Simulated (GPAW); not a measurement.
# Near-edge structure at the Zn K edge of TiZnO3 (R-3)

Aim: the near-edge shape at the Zn K edge of TiZnO3 (R-3), and what the core hole does to it.

Method: X-ray absorption from dipole matrix elements to empty bands, plane-wave PAW LDA, in GPAW 26.7.0.

**1. The structure**

It takes space group R-3 (No. 148, trigonal). Conventional cell: a = 5.129 Å, b = 5.129 Å, c = 14.084 Å, α = 90.00°, β = 90.00°, γ = 120.00°. Zn has 6 O at 2.05 to 2.26 Å nearest. Nearest to Ti lie 6 O at 1.89 to 2.11 Å. O has 2 Ti at 1.89 to 2.11 Å and 2 Zn at 2.05 to 2.26 Å nearest. Farther neighbours and most contacts between anions are not listed.

As a file:

```cif
data_structure
_symmetry_space_group_name_H-M 'R-3:H'
_symmetry_Int_Tables_number 148
_cell_length_a 5.1292
_cell_length_b 5.1292
_cell_length_c 14.0839
_cell_angle_alpha 90.000
_cell_angle_beta 90.000
_cell_angle_gamma 120.000
_cell_volume 320.89
loop_
_atom_site_label
_atom_site_type_symbol
_atom_site_symmetry_multiplicity
_atom_site_Wyckoff_symbol
_atom_site_fract_x
_atom_site_fract_y
_atom_site_fract_z
_atom_site_occupancy
Zn1 Zn 6 c 0.33333 0.66667 0.30599 1
Ti1 Ti 6 c 0.66667 0.33333 0.18773 1
O1 O 18 f 0.70408 0.02188 0.24542 1
```

**2. Ground state of the crystal**

The ground state comes first: it tells whether the system has a gap, which decides how the excited electron is treated.

scf.py

```python
import numpy as np
from ase import Atoms
from ase.parallel import parprint, paropen
from gpaw import GPAW, PW, FermiDirac, Mixer, MixerDif, setup_paths
from gpaw.test import gen
setup_paths.insert(0, '.')
gen('Zn', name='nch1s', xcname='LDA', corehole=(1, 0, 0), write_xml=True)
from gpaw.mpi import world
world.barrier()

atoms = Atoms('Zn2Ti2O6',
    cell=[[2.56460013, 1.48067258, 4.69462364],
     [-2.56460013, 1.48067258, 4.69462364],
     [0, -2.96134515, 4.69462364]],
    scaled_positions=[[0.360676, 0.360676, 0.360676],
     [0.639324, 0.639324, 0.639324],
     [0.145602, 0.145602, 0.145602],
     [0.854398, 0.854398, 0.854398],
     [0.77646, 0.436772, 0.0505],
     [0.436772, 0.0505, 0.77646],
     [0.0505, 0.77646, 0.436772],
     [0.563228, 0.9495, 0.22354],
     [0.22354, 0.563228, 0.9495],
     [0.9495, 0.22354, 0.563228]],
    pbc=True)
atoms.calc = calc = GPAW(legacy_gpaw=True, mode=PW(500, force_complex_dtype=True), xc='LDA', setups={0: 'nch1s'},
    kpts={'size': (6, 6, 6), 'gamma': True}, occupations=FermiDirac(0.05),
    charge=0, mixer=Mixer(0.1, 5, 50), maxiter=150,
    convergence={'density': 0.0001, 'eigenstates': 1e-6}, txt='scf.txt')
energy = atoms.get_potential_energy() + calc.get_reference_energy()
ef = calc.get_fermi_level()
out = dict(energy=energy, fermi=ef, forces=atoms.get_forces().tolist())
parprint(f'all-electron energy {energy:.4f} eV, Fermi level {ef:.4f} eV')
ev = np.array([[calc.get_eigenvalues(k, s) for k in range(len(calc.get_ibz_k_points()))] for s in range(calc.get_number_of_spins())])
out['homo'], out['lumo'], out['counts'] = ev[ev < ef].max(), ev[ev > ef].min(), sorted(set((ev < ef).sum((0, 2)).tolist()))
out['filled'] = (ev[:, 0] < ef).sum(1).tolist()
import json
with paropen('out.json', 'w') as f:
    json.dump(out, f)
```

On the command line:

```
> OMP_NUM_THREADS=1 mpirun -n 4 gpaw python scf.py
```

Numbers of over 12 decimals in the logs are rounded to 6 here.

Output:

```text
Input parameters:
  convergence: {density: 0.0001,
                eigenstates: 1e-06}
  kpts: {gamma: True,
         size: (6, 6, 6)}
  maxiter: 150
  mixer: {backend: pulay,
          beta: 0.1,
          method: separate,
          nmaxold: 5,
          weight: 50}
  mode: {ecut: 500.0,
         force_complex_dtype: True,
         name: pw}
  occupations: {fixmagmom: False,
                name: fermi-dirac,
                width: 0.05}
  setups: {0: nch1s}

Initialize ...

[... PAW data sets ...]

Reference energy: -156091.149936  # eV

Spin-paired calculation

[... convergence settings ...]
Symmetries present (total): 1
  [... symmetry matrices ...]

216 k-points: 6 x 6 x 6 Monkhorst-Pack grid + [1/12,1/12,1/12]
112 k-points in the irreducible part of the Brillouin zone
       k-points in crystal coordinates                weights
   0:     0.00000000    0.00000000    0.00000000          1/216
   1:     0.00000000    0.00000000    0.16666667          2/216
   2:     0.00000000    0.00000000    0.33333333          2/216
   3:     0.00000000    0.00000000    0.50000000          1/216
   4:     0.00000000    0.16666667   -0.33333333          2/216
   5:     0.00000000    0.16666667   -0.16666667          2/216
   6:     0.00000000    0.16666667    0.00000000          2/216
   7:     0.00000000    0.16666667    0.16666667          2/216
   8:     0.00000000    0.16666667    0.33333333          2/216
   9:     0.00000000    0.16666667    0.50000000          2/216
          ...
 111:     0.50000000    0.50000000    0.50000000          1/216

Wave functions: Plane wave expansion
  Cutoff energy: 500.000 eV
  Number of coefficients (min, max): 2693, 2742
  Pulay-stress correction: 0.000000 eV/Ang^3 (de/decut=0.000000)
  Using FFTW library
  Wavefunction extrapolation:
    Improved wavefunction reuse through dual PAW basis

Occupation numbers: Fermi-Dirac:
  width: 0.0500  # eV

Eigensolver
   Davidson(niter=2)

Densities:
  Coarse grid: 30*30*30 grid
  Fine grid: 60*60*60 grid
  Total Charge: 0.000000

Density mixing:
  Method: separate
  Backend: pulay
  Linear mixing parameter: 0.1
  old densities: 5
  Width of damping distribution: 1.1
  Damping of long wavelength oscillations: 50

[... Hamiltonian set-up ...]
Number of atoms: 10
Number of atomic orbitals: 68
Number of bands in calculation: 55
Number of valence electrons: 84
Bands to converge: occupied

... initialized

Initializing position-dependent things.

Density initialized from atomic densities
Creating initial wave functions:
  55 bands from LCAO basis set

             Ti

           O Zn
                 O
         O
                O
        O
            ZnO

            Ti

Atomic positions and initial magnetic moments

Positions:
   0 Zn    -0.000000    0.000000    5.079714    ( 0.0000,  0.0000,  0.0000)
   1 Zn     0.000000    0.000000    9.004157    ( 0.0000,  0.0000,  0.0000)
   2 Ti     0.000000    0.000000    2.050640    ( 0.0000,  0.0000,  0.0000)
   3 Ti     0.000000    0.000000   12.033231    ( 0.0000,  0.0000,  0.0000)
   4 O      0.871164    1.646851    5.932746    ( 0.0000,  0.0000,  0.0000)
   5 O      0.990633   -1.577876    5.932746    ( 0.0000,  0.0000,  0.0000)
   6 O     -1.861797   -0.068976    5.932746    ( 0.0000,  0.0000,  0.0000)
   7 O     -0.990633    1.577876    8.151125    ( 0.0000,  0.0000,  0.0000)
   8 O     -0.871164   -1.646851    8.151125    ( 0.0000,  0.0000,  0.0000)
   9 O      1.861797    0.068976    8.151125    ( 0.0000,  0.0000,  0.0000)

Unit cell:
           periodic     x           y           z      points  spacing
  1. axis:    yes    2.564600    1.480673    4.694624    30     0.1412
  2. axis:    yes   -2.564600    1.480673    4.694624    30     0.1412
  3. axis:    yes    0.000000   -2.961345    4.694624    30     0.1412

  Lengths:   5.550591   5.550591   5.550591
  Angles:   55.037769  55.037769  55.037769

Effective grid spacing dv^(1/3) = 0.1582

iter:   1   -86.838791
iter:   2   -81.040285   -0.48  -0.95
iter:   3   -77.143102   -0.73  -1.08
iter:   4   -76.864919   -1.58  -1.41
iter:   5   -76.857884   -0.99  -1.43
iter:   6   -76.607565   -1.94  -1.75
iter:   7   -76.514724   -2.52  -2.07
iter:   8   -76.523785   -3.85  -2.47
iter:   9   -76.513573c  -3.02  -2.45
iter:  10   -76.511379c  -4.47  -2.87
iter:  11   -76.509475c  -4.21  -3.36
iter:  12   -76.508869c  -4.45  -3.59
iter:  13   -76.508850c  -5.09  -3.81
iter:  14   -76.508842c  -6.23c -4.04c

Converged after 14 iterations.

Dipole moment: (-0.000000, -0.000000, -0.000000) |e|*Ang

Energy contributions relative to reference atoms: (reference = -156091.149936)

Kinetic:        +59.910814
Potential:      -64.847602
External:        +0.000000
XC:             -71.853222
Entropy (-ST):   -0.000000
Local:           +0.281168
SIC:             +0.000000
--------------------------
Free energy:    -76.508842
Extrapolated:   -76.508842

Showing only first 2 kpts
 Kpt  Band  Eigenvalues  Occupancy
  0    40      4.14411    2.00000
  0    41      4.14411    2.00000
  0    42      7.59928    0.00000
  0    43      8.05448    0.00000

  1    40      3.99228    2.00000
  1    41      4.22816    2.00000
  1    42      7.51657    0.00000
  1    43      7.84712    0.00000

Fermi level: 5.67916

Gap: 3.017 eV
Transition (v -> c):
  (s=0, k=30, n=41, [0.17, -0.17, 0.33]) -> (s=0, k=26, n=42, [0.17, -0.17, -0.33])
Direct/indirect transitions are different
Direct gap: 3.070 eV
Transition at: (s=0, k=20, n=41, [0.17, -0.33, -0.33])

Forces in eV/Ang:
  0 Zn    0.00000   -0.00001    0.04790
  1 Zn   -0.00000    0.00001   -0.04790
  2 Ti   -0.00000    0.00000    0.03709
  3 Ti    0.00000   -0.00000   -0.03709
  4 O    -0.02404   -0.04510    0.05543
  5 O    -0.02705    0.04339    0.05540
  6 O     0.05108    0.00172    0.05539
  7 O     0.02705   -0.04339   -0.05540
  8 O     0.02404    0.04510   -0.05543
  9 O    -0.05108   -0.00172   -0.05539
Scalar-relativistic atomic LDA calculation for Zn (Zinc, Z=30)
Core hole in 1s state (1s occupation: 2.0)
600 radial gridpoints.
|------------------------------------------------|
|------------------------------------------------|
[... the atom generator's iteration count ...]

Energy contributions:
-------------------------
Kinetic:    +1820.136505
XC:           -68.759408
Potential:  -3544.299429
-------------------------
Total:      -1792.922333

state      eigenvalue         ekin         rmax
-----------------------------------------------
1s^2.0 :  -349.206168   449.580746        0.033
2s^2.0 :   -42.473795    85.129008        0.190
2p^6.0 :   -36.877768    83.147768        0.152
3s^2.0 :    -4.724967    18.930386        0.589
3p^6.0 :    -3.060180    16.736648        0.592
3d^10.0:    -0.383140    11.061255        0.564
4s^2.0 :    -0.228494     1.468588        2.078
4p^0.0 :    -0.045217     0.573191        3.031
-----------------------------------------------
(units: Bohr and Hartree)

Generating PAW setup
Kinetic energy of the core from tauc = 1724.019189
Cutoffs:
rc(s)=2.430
rc(p)=2.400
rc(d)=2.230
rc(vbar)=2.260
rc(comp)=2.200
rc(nct)=2.430

Kinetic energy of the core states: 1706.586777
Charge: 0.0
Core electrons: 18.0
Valence electrons: 12.0
Pseudo-core charge: 0.107007
Shape function alpha=2.066
Pseudo-electron charge 3.914685
state    eigenvalue         norm
--------------------------------
4s(2) :    -0.228494     1.130383
*s    :     0.771506
4p(0) :    -0.045217     1.008310
*p    :     0.954783
3d(10):    -0.383140     0.154691
*d    :     0.616860
--------------------------------

Diagonalizing with gridspacing h=0.050

state   all-electron     PAW
-------------------------------
4s:      -0.228494    -0.228671
4p:      -0.045217    -0.045275
3d:      -0.383140    -0.383726
*f:                    0.072913
-------------------------------
all-electron energy -156167.6588 eV, Fermi level 5.6792 eV
```

Elapsed: 82 s, on 4 MPI ranks of Intel Xeon 6975P-C (Granite Rapids), shared host; peak memory 0.37 GiB; 5.4 min of CPU time.

The mesh shows a gap of 3.02 eV, so the hole is first treated in a charged cell, without the excited electron.

**3. Spectrum without a core hole, Zn atom 1**

Without a hole the spectrum is the empty density of states of the right symmetry on the absorber, weighted by matrix elements. It needs only the small cell and serves as the baseline. The data set with a hole of occupation 0 only carries the core orbital.

The absorber has 3 O at 2.05 Å and 3 O at 2.26 Å (distorted octahedral, site symmetry 3).

xas.py

```python
import numpy as np
from ase import Atoms
from ase.parallel import parprint, paropen
from gpaw import GPAW, PW, FermiDirac, Mixer, MixerDif, setup_paths
from gpaw.test import gen
setup_paths.insert(0, '.')
gen('Zn', name='nch1s', xcname='LDA', corehole=(1, 0, 0), write_xml=True)
from gpaw.mpi import world
world.barrier()

atoms = Atoms('Zn2Ti2O6',
    cell=[[2.56460013, 1.48067258, 4.69462364],
     [-2.56460013, 1.48067258, 4.69462364],
     [0, -2.96134515, 4.69462364]],
    scaled_positions=[[0.360676, 0.360676, 0.360676],
     [0.639324, 0.639324, 0.639324],
     [0.145602, 0.145602, 0.145602],
     [0.854398, 0.854398, 0.854398],
     [0.77646, 0.436772, 0.0505],
     [0.436772, 0.0505, 0.77646],
     [0.0505, 0.77646, 0.436772],
     [0.563228, 0.9495, 0.22354],
     [0.22354, 0.563228, 0.9495],
     [0.9495, 0.22354, 0.563228]],
    pbc=True)
atoms.calc = calc = GPAW(legacy_gpaw=True, mode=PW(500, force_complex_dtype=True), xc='LDA', setups={0: 'nch1s'},
    kpts={'size': (6, 6, 6), 'gamma': True}, occupations=FermiDirac(0.02),
    charge=0, mixer=Mixer(0.1, 5, 50), maxiter=150,
    convergence={'density': 0.0001, 'eigenstates': 1e-6}, txt='scf.txt')
energy = atoms.get_potential_energy() + calc.get_reference_energy()
ef = calc.get_fermi_level()
out = dict(energy=energy, fermi=ef, forces=atoms.get_forces().tolist())
parprint(f'all-electron energy {energy:.4f} eV, Fermi level {ef:.4f} eV')
ev = np.array([[calc.get_eigenvalues(k, s) for k in range(len(calc.get_ibz_k_points()))] for s in range(calc.get_number_of_spins())])
out['homo'], out['lumo'], out['counts'] = ev[ev < ef].max(), ev[ev > ef].min(), sorted(set((ev < ef).sum((0, 2)).tolist()))
out['filled'] = (ev[:, 0] < ef).sum(1).tolist()

from ase.units import Ha
from gpaw.xas import dipole_matrix_elements
nb = int(calc.get_number_of_electrons() / 2) + 77
top, nb = nb, nb + 8 + nb // 12
nscf = calc.fixed_density(kpts={'size': (5, 5, 5), 'gamma': True}, nbands=nb,
    convergence={'bands': top, 'eigenstates': 5e-3}, maxiter=60, txt='nscf.txt')
cell = atoms.cell.array
ops = [cell.T @ U.T @ np.linalg.inv(cell.T) for U in nscf.wfs.kd.symmetry.op_scc]
filled = [42]  # bands filled in the ground state, by spin
E = np.arange(-25, 34, 0.1)
fwhm = np.interp(E, [4, 25], [1.67, 3.5])
Y, X, zero, highest = 0, 0, 1e9, 1e9
for spin in range(nscf.get_number_of_spins()):
    wfs = nscf.wfs
    mine = wfs.bd.get_slice()  # this rank's bands
    A = dipole_matrix_elements(wfs.setups[0])
    eps = np.zeros((wfs.kd.nibzkpts, nb))
    d = np.zeros((3, A.shape[1], wfs.kd.nibzkpts, nb), complex)
    for kpt in wfs.kpt_u:
        if kpt.s == spin and 0 in kpt.P_ani:
            eps[kpt.k, mine] = kpt.eps_n * Ha
            d[:, :, kpt.k, mine] = (kpt.weight * wfs.nspins / 2) ** 0.5 * np.inner(A, kpt.P_ani[0])
    world.sum(eps)
    world.sum(d)
    T = np.einsum('amkn,bmkn->abkn', d, d.conj()).real
    T = sum(np.einsum('ai,ijkn,bj->abkn', R, T, R) for R in ops) / len(ops)
    empty = np.ones_like(eps, bool) & (np.arange(nb) >= filled[spin])
    zero, highest = min(zero, eps[empty].min()), min(highest, eps[:, top - 1].min())
    lines = [(eps, T, empty)] if spin == 0 else lines + [(eps, T, empty)]
for eps, T, empty in lines:
    f = np.einsum('aakn->akn', T).reshape(3, -1)
    x = eps.ravel() - zero
    w = np.interp(x, E, fwhm) / 2.35482
    g = np.exp(-0.5 * ((E[:, None] - x) / w) ** 2) / (w * (2 * np.pi) ** 0.5)
    Y = Y + (f * empty.ravel()) @ g.T
    X = X + (f * ~empty.ravel()) @ g.T
out.update(E=E.round(2).tolist(), xas=Y.tolist(), xes=X.tolist(), zero=zero, valid=highest - zero, nk=len(eps), nb=nb)
for i in range(0, len(E), 10):
    parprint(f'{E[i]:7.2f}', *(f'{v:10.3e}' for v in Y[:, i]))
import json
with paropen('out.json', 'w') as f:
    json.dump(out, f)
```

On the command line:

```
> OMP_NUM_THREADS=1 mpirun -n 4 gpaw python xas.py
```

Output:

```text
Input parameters:
  convergence: {density: 0.0001,
                eigenstates: 1e-06}
  kpts: {gamma: True,
         size: (6, 6, 6)}
  maxiter: 150
  mixer: {backend: pulay,
          beta: 0.1,
          method: separate,
          nmaxold: 5,
          weight: 50}
  mode: {ecut: 500.0,
         force_complex_dtype: True,
         name: pw}
  occupations: {fixmagmom: False,
                name: fermi-dirac,
[...]
*d    :     0.616860
--------------------------------

Diagonalizing with gridspacing h=0.050

state   all-electron     PAW
-------------------------------
4s:      -0.228494    -0.228671
4p:      -0.045217    -0.045275
3d:      -0.383140    -0.383726
*f:                    0.072913
-------------------------------
all-electron energy -156167.6588 eV, Fermi level 5.7792 eV
[...]
32.00  1.267e-07  1.267e-07  1.405e-07
  33.00  1.266e-07  1.266e-07  1.628e-07
[key lines of the parts left out:]
Converged after 14 iterations.
Dipole moment: (-0.000000, -0.000000, -0.000000) |e|*Ang
Free energy:    -76.508842
Fermi level: 5.77915
```

Wall time 2.4 min (4 MPI ranks); peak memory 0.59 GiB; 9.5 min of CPU time.

The Zn K spectrum, Zn atom 1, no core hole (energy from the lowest empty level; intensity scaled to a mean of 1 over the first 20 eV; polarised curves are means over the symmetry-equivalent atoms):

```csv
E (eV),isotropic,ε ⊥ c,ε ∥ c
-2.0,0.00,0.00,0.00
-1.5,0.00,0.00,0.00
-1.0,0.01,0.01,0.01
-0.5,0.04,0.05,0.04
0.0,0.09,0.10,0.08
0.5,0.14,0.14,0.12
1.0,0.14,0.14,0.12
1.5,0.11,0.12,0.10
2.0,0.11,0.13,0.09
2.5,0.15,0.16,0.11
3.0,0.16,0.18,0.14
3.5,0.14,0.14,0.14
4.0,0.11,0.08,0.16
4.5,0.12,0.06,0.24
5.0,0.23,0.11,0.48
5.5,0.47,0.26,0.88
6.0,0.79,0.53,1.31
6.5,1.13,0.91,1.56
7.0,1.42,1.31,1.63
7.5,1.65,1.65,1.65
8.0,1.84,1.87,1.76
8.5,1.98,1.99,1.96
9.0,2.08,2.05,2.13
9.5,2.06,2.03,2.13
10.0,1.90,1.90,1.89
10.5,1.65,1.70,1.55
11.0,1.45,1.52,1.31
11.5,1.40,1.45,1.30
12.0,1.44,1.44,1.45
12.5,1.49,1.44,1.61
13.0,1.51,1.43,1.65
13.5,1.49,1.46,1.55
14.0,1.45,1.50,1.36
14.5,1.40,1.52,1.15
15.0,1.31,1.48,0.97
15.5,1.20,1.38,0.84
16.0,1.08,1.24,0.75
16.5,0.97,1.10,0.70
17.0,0.88,0.98,0.68
17.5,0.83,0.90,0.68
18.0,0.79,0.84,0.71
18.5,0.77,0.79,0.74
19.0,0.76,0.75,0.77
19.5,0.75,0.72,0.80
20.0,0.74,0.70,0.81
20.5,0.73,0.69,0.80
21.0,0.72,0.70,0.76
21.5,0.70,0.70,0.71
22.0,0.68,0.70,0.65
22.5,0.66,0.69,0.59
23.0,0.63,0.68,0.54
23.5,0.61,0.67,0.50
24.0,0.60,0.66,0.49
24.5,0.60,0.65,0.50
25.0,0.61,0.65,0.53
25.5,0.63,0.66,0.57
26.0,0.66,0.68,0.62
26.5,0.69,0.71,0.66
27.0,0.72,0.74,0.69
27.5,0.74,0.76,0.69
28.0,0.74,0.77,0.68
28.5,0.73,0.77,0.65
29.0,0.72,0.76,0.63
29.5,0.70,0.74,0.62
30.0,0.69,0.72,0.61
30.5,0.68,0.71,0.63
31.0,0.69,0.70,0.66
31.5,0.70,0.70,0.72
32.0,0.73,0.70,0.78
```

Main maxima below 30 eV (height): 3.0 eV (0.16), 9.2 eV (2.09), 13.0 eV (1.51) and 27.8 eV (0.74). A K edge sees empty p states on the absorber.

The same matrix elements for filled bands give the Zn K emission of Zn atom 1 (ground-state approximation; energy from the lowest empty level, largest value 1):

```csv
E (eV),emission
-24.00,0.00
-23.25,0.00
-22.50,0.00
-21.75,0.00
-21.00,0.01
-20.25,0.08
-19.50,0.20
-18.75,0.22
-18.00,0.09
-17.25,0.01
-16.50,0.00
-15.75,0.00
-15.00,0.00
-14.25,0.00
-13.50,0.00
-12.75,0.00
-12.00,0.00
-11.25,0.00
-10.50,0.00
-9.75,0.01
-9.00,0.10
-8.25,0.36
-7.50,0.65
-6.75,0.83
-6.00,0.97
-5.25,1.00
-4.50,0.90
-3.75,0.64
-3.00,0.29
-2.25,0.07
-1.50,0.01
-0.75,0.00
0.00,0.00
0.75,0.00
1.50,0.00
2.25,0.00
3.00,0.00
```

Emission maxima: -19.0 eV (0.24) and -5.4 eV (1.00).

**4. Cell without a hole, the energy reference**

The photon energy needs a difference of total energies, so the cell and mesh of the coming hole run are first run without a hole.

This run holds the same structure in another cell (a 5.551 → 5.129 Å, b 5.551 → 5.129 Å, α 55.0 → 90.0°, β 55.0 → 117.5°, γ 55.0 → 120.0°).

Edit scf.py of step 2 so:

```diff
@@ -11,18 +11,18 @@
 atoms = Atoms('Zn2Ti2O6',
-    cell=[[2.56460013, 1.48067258, 4.69462364],
-     [-2.56460013, 1.48067258, 4.69462364],
-     [0, -2.96134515, 4.69462364]],
-    scaled_positions=[[0.360676, 0.360676, 0.360676],
-     [0.639324, 0.639324, 0.639324],
-     [0.145602, 0.145602, 0.145602],
-     [0.854398, 0.854398, 0.854398],
-     [0.77646, 0.436772, 0.0505],
-     [0.436772, 0.0505, 0.77646],
-     [0.0505, 0.77646, 0.436772],
-     [0.563228, 0.9495, 0.22354],
-     [0.22354, 0.563228, 0.9495],
-     [0.9495, 0.22354, 0.563228]],
+    cell=[[-5.12920026, 0, 0],
+     [2.56460013, -4.44201773, 0],
+     [2.56460013, 1.48067258, 4.69462364]],
+    scaled_positions=[[0.721352, 0.360676, 0.082028],
+     [0.278648, 0.639324, 0.917972],
+     [0.291204, 0.145602, 0.436806],
+     [0.708796, 0.854398, 0.563194],
+     [0.487272, 0.0505, 0.263732],
+     [0.82696, 0.77646, 0.263732],
+     [0.213232, 0.436772, 0.263732],
+     [0.17304, 0.22354, 0.736268],
+     [0.512728, 0.9495, 0.736268],
+     [0.786768, 0.563228, 0.736268]],
     pbc=True)
 atoms.calc = calc = GPAW(legacy_gpaw=True, mode=PW(500, force_complex_dtype=True), xc='LDA', setups={0: 'nch1s'},
-    kpts={'size': (6, 6, 6), 'gamma': True}, occupations=FermiDirac(0.05),
+    kpts={'size': (5, 5, 5), 'gamma': True}, occupations=FermiDirac(0.02),
     charge=0, mixer=Mixer(0.1, 5, 50), maxiter=150,
```

On the command line:

```
> OMP_NUM_THREADS=1 mpirun -n 4 gpaw python scf.py
```

Output:

```text
Input parameters:
  convergence: {density: 0.0001,
                eigenstates: 1e-06}
  kpts: {gamma: True,
         size: (5, 5, 5)}
  maxiter: 150
  mixer: {backend: pulay,
          beta: 0.1,
          method: separate,
          nmaxold: 5,
          weight: 50}
  mode: {ecut: 500.0,
         force_complex_dtype: True,
         name: pw}
  occupations: {fixmagmom: False,
                name: fermi-dirac,
[...]
*s    :     0.771506
4p(0) :    -0.045217     1.008310
*p    :     0.954783
3d(10):    -0.383140     0.154691
*d    :     0.616860
--------------------------------

Diagonalizing with gridspacing h=0.050

state   all-electron     PAW
-------------------------------
4s:      -0.228494    -0.228671
4p:      -0.045217    -0.045275
3d:      -0.383140    -0.383726
*f:                    0.072913
-------------------------------
all-electron energy -156167.6605 eV, Fermi level 5.7760 eV
[key lines of the parts left out:]
Converged after 14 iterations.
Dipole moment: (-0.000000, -0.000000, -0.000000) |e|*Ang
Free energy:    -76.510596
Fermi level: 5.77604
```

It took 47 s on 4 MPI ranks; peak memory 0.31 GiB.

Reference energy: -156167.660 eV with the cores included.

(Continued in part 2 of 3.)

[Banner, clock and machine lines of the logs are left out without a mark of their own.]

[Logs are printed without paths, hosts, clocks, repeated set-up lines and the standing remarks that a program may print on its own settings, such as how far it seeks lower states.]

[Hosts, paths, dates, database ids (printed as entryN), source tags and the programs' standing remarks are cut or masked in the printed files.]

[Lists of maxima count a maximum above −3 eV only where it reaches 4 % of the highest in the window and stands out from its surroundings by 2 % of it (1.5 % where it reaches 55 %); shoulders and weaker maxima are passed over, and of the rest the first, up to two pre-edge ones and the few strongest are named.]
